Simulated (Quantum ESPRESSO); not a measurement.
**NbB2 (P6/mmm): zone-centre phonons**

Aim: the zone-centre modes of NbB2 (P6/mmm).

Program: Quantum ESPRESSO 7.5. Level of theory: DFT LDA, scalar-relativistic, plane waves, PseudoDojo norm-conserving pseudopotentials. Results are calculated unless marked as measured.

The database entry behind the starting cell differs from later determinations by our own check (an axis about 1.2 % long against later determinations), so it need not match the best structure at ambient conditions.

### Step 1. The structure

The structure is hexagonal, space group P6/mmm (No. 191). Conventional cell: a = 3.086 Å, b = 3.086 Å, c = 3.306 Å, α = 90.00°, β = 90.00°, γ = 120.00°. Nearest to Nb lie 12 B at 2.43 Å. B has 3 B at 1.78 Å and 6 Nb at 2.43 Å nearest. Farther neighbours are not listed.

### Step 2. A probe with smearing

A cheap run with smearing and empty bands tells whether the crystal has a gap, which decides between fixed occupations and smearing later on.

Contents of probe.in:

```
 &control
    calculation='scf',
    prefix='x',
    outdir='./tmp',
    pseudo_dir='./pseudo',
    tprnfor=.true.,
    tstress=.true.,
    verbosity='high',
 /
 &system
    ibrav=0,
    nat=3,
    ntyp=2,
    ecutwfc=82.0,
    occupations='smearing',
    smearing='gaussian',
    degauss=0.01,
 /
 &electrons
    conv_thr=1.0d-07,
    mixing_beta=0.7,
    electron_maxstep=100,
 /
ATOMIC_SPECIES
 Nb     92.9064  Nb.upf
 B      10.8100  B.upf
CELL_PARAMETERS angstrom
     3.086000000    0.000000000    0.000000000
    -1.543000000    2.672554396    0.000000000
     0.000000000    0.000000000    3.306000000
ATOMIC_POSITIONS crystal
 Nb     0.000000000   0.000000000   0.000000000
 B      0.333333333   0.666666667   0.500000000
 B      0.666666667   0.333333333   0.500000000
K_POINTS automatic
 6 6 6 0 0 0
```

Launch:

```sh
> OMP_NUM_THREADS=1 mpirun -n 4 pw.x -nk 4 -in probe.in > probe.out
```

Output:

```text
[banners, grids, parts of the stress and lines that vanish by symmetry left out]
Program PWSCF v.7.5
     Message from routine setup:
     using ibrav=0 with symmetry is DISCOURAGED, use correct ibrav instead
[...]
kinetic-energy cutoff     =      82.0000  Ry
     charge density cutoff     =     328.0000  Ry
     scf convergence threshold =      1.0E-07
[...]
Exchange-correlation= SLA  PW   NOGX NOGC
                           (   1   4   0   0   0   0   0)
[...]
24 Sym. Ops., with inversion, found
[...]
(     0          1          0      )
                  (     0          0          1      )
[...]
(  0.0000000  1.0000000  0.0000000 )
                  (  0.0000000  0.0000000  1.0000000 )
[...]
(     0         -1          0      )
                  (     0          0          1      )
[...]
(    -1          0          0      )
                  (     0          0          1      )
[...]
( -0.8660254 -0.5000000  0.0000000 )
                  (  0.0000000  0.0000000  1.0000000 )
[...]
number of k points=    28  Gaussian smearing, width (Ry)=  0.0100
[...]
End of self-consistent calculation
[...]
the Fermi energy is    18.5647 ev
!    total energy              =    -136.69501834 Ry
[...]
convergence has been achieved in   8 iterations
[...]
atom    1 type  1   force =     0.00000000   -0.00000000    0.00000000
     atom    2 type  2   force =     0.00000000    0.00000000    0.00000000
     atom    3 type  2   force =     0.00000000    0.00000000    0.00000000
[...]
Total force =     0.000000     Total SCF correction =     0.000000
[...]
total   stress  (Ry/bohr**3)                   (kbar)     P=      -45.34
[...]
XML data file, charge density, pseudopotentials, collected wavefunctions

   JOB DONE.
```

It took 3.6 s on 4 MPI ranks of Arm Neoverse V2, shared host.

Numbers from this step:

```
volume per atom   : 9.089 Å³
pressure          : -4.533 GPa
gap on the k-mesh : 0 eV
```

No gap opens on this mesh, so smearing is kept; the start stands at -4.5 GPa.

### Step 3. Relaxation

The relaxation runs at a cutoff a fifth above that of the response, since stress converges more slowly with the basis than frequencies do. Forces and stress are brought to rest with tight thresholds.

Contents of relax.in:

```
 &control
    calculation='vc-relax',
    prefix='x',
    outdir='./tmp',
    pseudo_dir='./pseudo',
    tprnfor=.true.,
    tstress=.true.,
    forc_conv_thr=2.0d-05,
    etot_conv_thr=1.0d-07,
    nstep=40,
 /
 &system
    ibrav=0,
    nat=3,
    ntyp=2,
    ecutwfc=98,
    occupations='smearing',
    smearing='mv',
    degauss=0.02,
 /
 &electrons
    conv_thr=1.0d-11,
    mixing_beta=0.7,
    electron_maxstep=100,
 /
 &ions
 /
 &cell
    press_conv_thr=0.2,
 /
ATOMIC_SPECIES
 Nb     92.9064  Nb.upf
 B      10.8100  B.upf
CELL_PARAMETERS angstrom
     3.086000000    0.000000000    0.000000000
    -1.543000000    2.672554396    0.000000000
     0.000000000    0.000000000    3.306000000
ATOMIC_POSITIONS crystal
 Nb     0.000000000   0.000000000   0.000000000
 B      0.333333333   0.666666667   0.500000000
 B      0.666666667   0.333333333   0.500000000
K_POINTS automatic
 15 15 12 0 0 0
```

Launch:

```sh
> OMP_NUM_THREADS=1 mpirun -n 4 pw.x -nk 4 -in relax.in > relax.out
```

Output:

```text
[banners, grids, parts of the stress and lines that vanish by symmetry left out]
[banner, memory and clock lines left out]
Program PWSCF v.7.5

[...]
kinetic-energy cutoff     =      98.0000  Ry
     charge density cutoff     =     392.0000  Ry
     scf convergence threshold =      1.0E-11
[...]
energy convergence thresh.=      1.0E-07
     force convergence thresh. =      2.0E-05
     press convergence thresh. =      2.0E-01
     Exchange-correlation= SLA  PW   NOGX NOGC
                           (   1   4   0   0   0   0   0)
[...]
24 Sym. Ops., with inversion, found
[...]
number of k points=   189  Marzari-Vanderbilt smearing, width (Ry)=  0.0200
[...]
End of self-consistent calculation
[...]
the Fermi energy is    18.6423 ev
!    total energy              =    -136.69586276 Ry
[...]
convergence has been achieved in  11 iterations
[...]
atom    1 type  1   force =     0.00000000    0.00000000    0.00000000
     atom    2 type  2   force =    -0.00000000   -0.00000000   -0.00000000
     atom    3 type  2   force =     0.00000000    0.00000000   -0.00000000
     Total force =     0.000000     Total SCF correction =     0.000000
[...]
total   stress  (Ry/bohr**3)                   (kbar)     P=      -47.15
[...]
number of bfgs steps    =   0
[...]
CELL_PARAMETERS (angstrom)
[...]
ATOMIC_POSITIONS (crystal)
Nb               0.0000000000        0.0000000000        0.0000000000
B                0.3333333330        0.6666666670        0.5000000000
B                0.6666666670        0.3333333330        0.5000000000
[...]
New effective cutoffs (rho, wfc):  398.37   99.85
[...]
End of self-consistent calculation
[...]
the Fermi energy is    19.1346 ev
!    total energy              =    -136.69620347 Ry
[...]
convergence has been achieved in   7 iterations
[...]
atom    1 type  1   force =     0.00000000    0.00000000   -0.00000000
     atom    2 type  2   force =    -0.00000000   -0.00000000    0.00000000
     atom    3 type  2   force =     0.00000000    0.00000000    0.00000000
     Total force =     0.000000     Total SCF correction =     0.000000
[...]
total   stress  (Ry/bohr**3)                   (kbar)     P=       27.08
[...]
number of bfgs steps    =   1
[...]
CELL_PARAMETERS (angstrom)
[...]
ATOMIC_POSITIONS (crystal)
Nb               0.0000000000        0.0000000000        0.0000000000
[...]
New effective cutoffs (rho, wfc):  396.56   99.46
[...]
End of self-consistent calculation
[...]
the Fermi energy is    18.9631 ev
!    total energy              =    -136.69635266 Ry
[...]
convergence has been achieved in   8 iterations
[...]
atom    1 type  1   force =     0.00000000    0.00000000    0.00000000
     atom    2 type  2   force =     0.00000000    0.00000000    0.00000000
     atom    3 type  2   force =    -0.00000000    0.00000000    0.00000000
     Total force =     0.000000     Total SCF correction =     0.000000
[...]
total   stress  (Ry/bohr**3)                   (kbar)     P=       -0.27
[...]
number of bfgs steps    =   2
[...]
CELL_PARAMETERS (angstrom)
[...]
ATOMIC_POSITIONS (crystal)
[...]
New effective cutoffs (rho, wfc):  396.94   99.61
[...]
End of self-consistent calculation
[...]
the Fermi energy is    18.9658 ev
!    total energy              =    -136.69635668 Ry
[...]
convergence has been achieved in   6 iterations
[...]
atom    1 type  1   force =     0.00000000    0.00000000    0.00000000
     atom    2 type  2   force =     0.00000000    0.00000000    0.00000000
     atom    3 type  2   force =    -0.00000000   -0.00000000    0.00000000
     Total force =     0.000000     Total SCF correction =     0.000000
[...]
total   stress  (Ry/bohr**3)                   (kbar)     P=       -0.29
[...]
number of bfgs steps    =   3
[...]
CELL_PARAMETERS (angstrom)
[...]
ATOMIC_POSITIONS (crystal)
[...]
New effective cutoffs (rho, wfc):  397.30   99.75
[...]
End of self-consistent calculation
[...]
the Fermi energy is    18.9703 ev
!    total energy              =    -136.69635785 Ry
[...]
convergence has been achieved in   6 iterations
[...]
atom    1 type  1   force =     0.00000000    0.00000000    0.00000000
     atom    2 type  2   force =     0.00000000   -0.00000000   -0.00000000
     atom    3 type  2   force =    -0.00000000    0.00000000    0.00000000
     Total force =     0.000000     Total SCF correction =     0.000000
[...]
total   stress  (Ry/bohr**3)                   (kbar)     P=       -0.00
[...]
number of bfgs steps    =   4
[...]
small trust_radius: resetting bfgs history
[...]
CELL_PARAMETERS (angstrom)
[...]
ATOMIC_POSITIONS (crystal)
[...]
New effective cutoffs (rho, wfc):  397.30   99.75
[...]
End of self-consistent calculation
[...]
the Fermi energy is    18.9703 ev
!    total energy              =    -136.69635785 Ry
[...]
convergence has been achieved in   3 iterations
[...]
atom    1 type  1   force =    -0.00000000    0.00000000    0.00000000
     atom    2 type  2   force =    -0.00000000   -0.00000000   -0.00000000
     atom    3 type  2   force =     0.00000000    0.00000000   -0.00000000
     Total force =     0.000000     Total SCF correction =     0.000000
[...]
total   stress  (Ry/bohr**3)                   (kbar)     P=        0.00
[...]
bfgs converged in   6 scf cycles and   5 bfgs steps
[...]
End of BFGS Geometry Optimization
     Final enthalpy           =    -136.6963578457 Ry
     File ./tmp/x.bfgs deleted, as requested
[...]
CELL_PARAMETERS (angstrom)
[...]
ATOMIC_POSITIONS (crystal)
[...]
B                0.3333333330        0.6666666670        0.5000000000
B                0.6666666670        0.3333333330        0.5000000000
[...]
Final scf calculation at the relaxed structure.
[...]
kinetic-energy cutoff     =      98.0000  Ry
     charge density cutoff     =     392.0000  Ry
     scf convergence threshold =      1.0E-13
[...]
press convergence thresh. =      2.0E-01
     Exchange-correlation= SLA  PW   NOGX NOGC
                           (   1   4   0   0   0   0   0)
[...]
24 Sym. Ops., with inversion, found
[...]
number of k points=   189  Marzari-Vanderbilt smearing, width (Ry)=  0.0200
[...]
c_bands:  1 eigenvalues not converged
     c_bands:  1 eigenvalues not converged
     c_bands:  1 eigenvalues not converged
     c_bands:  1 eigenvalues not converged
[...]
c_bands:  1 eigenvalues not converged
     c_bands:  1 eigenvalues not converged
[...]
End of self-consistent calculation
[...]
the Fermi energy is    18.9703 ev
!    total energy              =    -136.69635534 Ry
[...]
convergence has been achieved in  15 iterations
[...]
atom    1 type  1   force =    -0.00000000    0.00000000    0.00000000
     atom    2 type  2   force =    -0.00000000    0.00000000    0.00000000
     atom    3 type  2   force =     0.00000000   -0.00000000    0.00000000
     Total force =     0.000000     Total SCF correction =     0.000000
[...]
total   stress  (Ry/bohr**3)                   (kbar)     P=        0.01
[...]
XML data file, charge density, pseudopotentials, collected wavefunctions
```

Run time: 2.7 min. Hardware: 4 MPI ranks; 11 min of CPU time.

The steps of the relaxation:

```
step  energy less that of the first step (eV)  largest force (eV/Å)  pressure (GPa)  volume (Å³)
   1                                   0.0000                0.0000           -4.71        27.27
   2                                  -0.0046                0.0000            2.71        26.62
   3                                  -0.0067                0.0000           -0.03        26.84
   4                                  -0.0067                0.0000           -0.03        26.84
   5                                  -0.0067                0.0000            0.00        26.84
   6                                  -0.0067                0.0000            0.00        26.84
   7                                  -0.0067                0.0000            0.00        26.84
```

```
conventional cell, symmetrised  before  after  change
                         a (Å)   3.086  3.075  -0.3 %
                         b (Å)   3.086  3.075  -0.3 %
                         c (Å)   3.306  3.277  -0.9 %
              volume (Å³/atom)    9.09   8.95  -1.6 %
```

Final coordinates:

```cif
data_structure
_symmetry_space_group_name_H-M 'P 1'
_symmetry_Int_Tables_number 1
_cell_length_a 3.0753
_cell_length_b 3.0753
_cell_length_c 3.2768
_cell_angle_alpha 90.000
_cell_angle_beta 90.000
_cell_angle_gamma 120.000
_cell_volume 26.84
loop_
_atom_site_label
_atom_site_type_symbol
_atom_site_fract_x
_atom_site_fract_y
_atom_site_fract_z
_atom_site_occupancy
Nb1 Nb 0.00000 0.00000 0.00000 1
B2 B 0.33333 0.66667 0.50000 1
B3 B 0.66667 0.33333 0.50000 1
```

The last row of the table of steps is pw.x's closing run on a basis chosen anew for the final cell, so its energy can jump.

This step gave:

```
volume per atom : 8.946 Å³
pressure        : 0.001 GPa
```

The volume changes by -1.6 % from the cell with which this run began.

### Step 4. Self-consistent run for the response

Perturbation theory inherits every error of the wavefunctions, so the threshold is set near the limit of the arithmetic. Smearing stays on, as the first look found no gap above 0.3 eV.

Contents of scf.in:

```
 &control
    calculation='scf',
    prefix='x',
    outdir='./tmp',
    pseudo_dir='./pseudo',
    tprnfor=.true.,
    tstress=.true.,
 /
 &system
    ibrav=0,
    nat=3,
    ntyp=2,
    ecutwfc=82.0,
    occupations='smearing',
    smearing='mv',
    degauss=0.02,
 /
 &electrons
    conv_thr=1.0d-12,
    mixing_beta=0.7,
    electron_maxstep=100,
 /
ATOMIC_SPECIES
 Nb     92.9064  Nb.upf
 B      10.8100  B.upf
CELL_PARAMETERS angstrom
     3.075286999    0.000000000    0.000000000
    -1.537643499    2.663276665    0.000000000
     0.000000000    0.000000000    3.276810180
ATOMIC_POSITIONS crystal
 Nb     0.000000000   0.000000000   0.000000000
 B      0.333333333   0.666666667   0.500000000
 B      0.666666667   0.333333333   0.500000000
K_POINTS automatic
 15 15 12 0 0 0
```

Launch:

```sh
> OMP_NUM_THREADS=1 mpirun -n 4 pw.x -nk 4 -in scf.in > scf.out
```

Output:

```text
[banners, grids, parts of the stress and lines that vanish by symmetry left out]
[banner, memory and clock lines left out]
Program PWSCF v.7.5

[...]
kinetic-energy cutoff     =      82.0000  Ry
     charge density cutoff     =     328.0000  Ry
     scf convergence threshold =      1.0E-12
[...]
Exchange-correlation= SLA  PW   NOGX NOGC
                           (   1   4   0   0   0   0   0)
[...]
24 Sym. Ops., with inversion, found
[...]
number of k points=   189  Marzari-Vanderbilt smearing, width (Ry)=  0.0200
[...]
End of self-consistent calculation
[...]
the Fermi energy is    18.9703 ev
!    total energy              =    -136.69630733 Ry
[...]
convergence has been achieved in  13 iterations
[...]
atom    1 type  1   force =     0.00000000    0.00000000   -0.00000000
     atom    2 type  2   force =     0.00000000    0.00000000    0.00000000
     atom    3 type  2   force =    -0.00000000   -0.00000000    0.00000000
     Total force =     0.000000     Total SCF correction =     0.000000
[...]
total   stress  (Ry/bohr**3)                   (kbar)     P=       -0.49
[...]
XML data file, charge density, pseudopotentials, collected wavefunctions
```

Run time: 29 s. Hardware: 4 MPI ranks; 1.9 min of CPU time.

Numbers from this step:

```yaml
pressure: -0.04900 GPa
```

The cell stands at -0.049 GPa, close enough for phonons.

(Part 1 of 2 ends here.)

[Host names and launcher messages were left out of these logs when they were recorded.]

[Logs are printed without paths, hosts, clocks, repeated set-up lines and the standing remarks that a program may print on its own settings, such as how far it seeks lower states.]

[Hosts, paths, dates, database ids (printed as entryN), source tags and the programs' standing remarks are cut or masked in the printed files.]
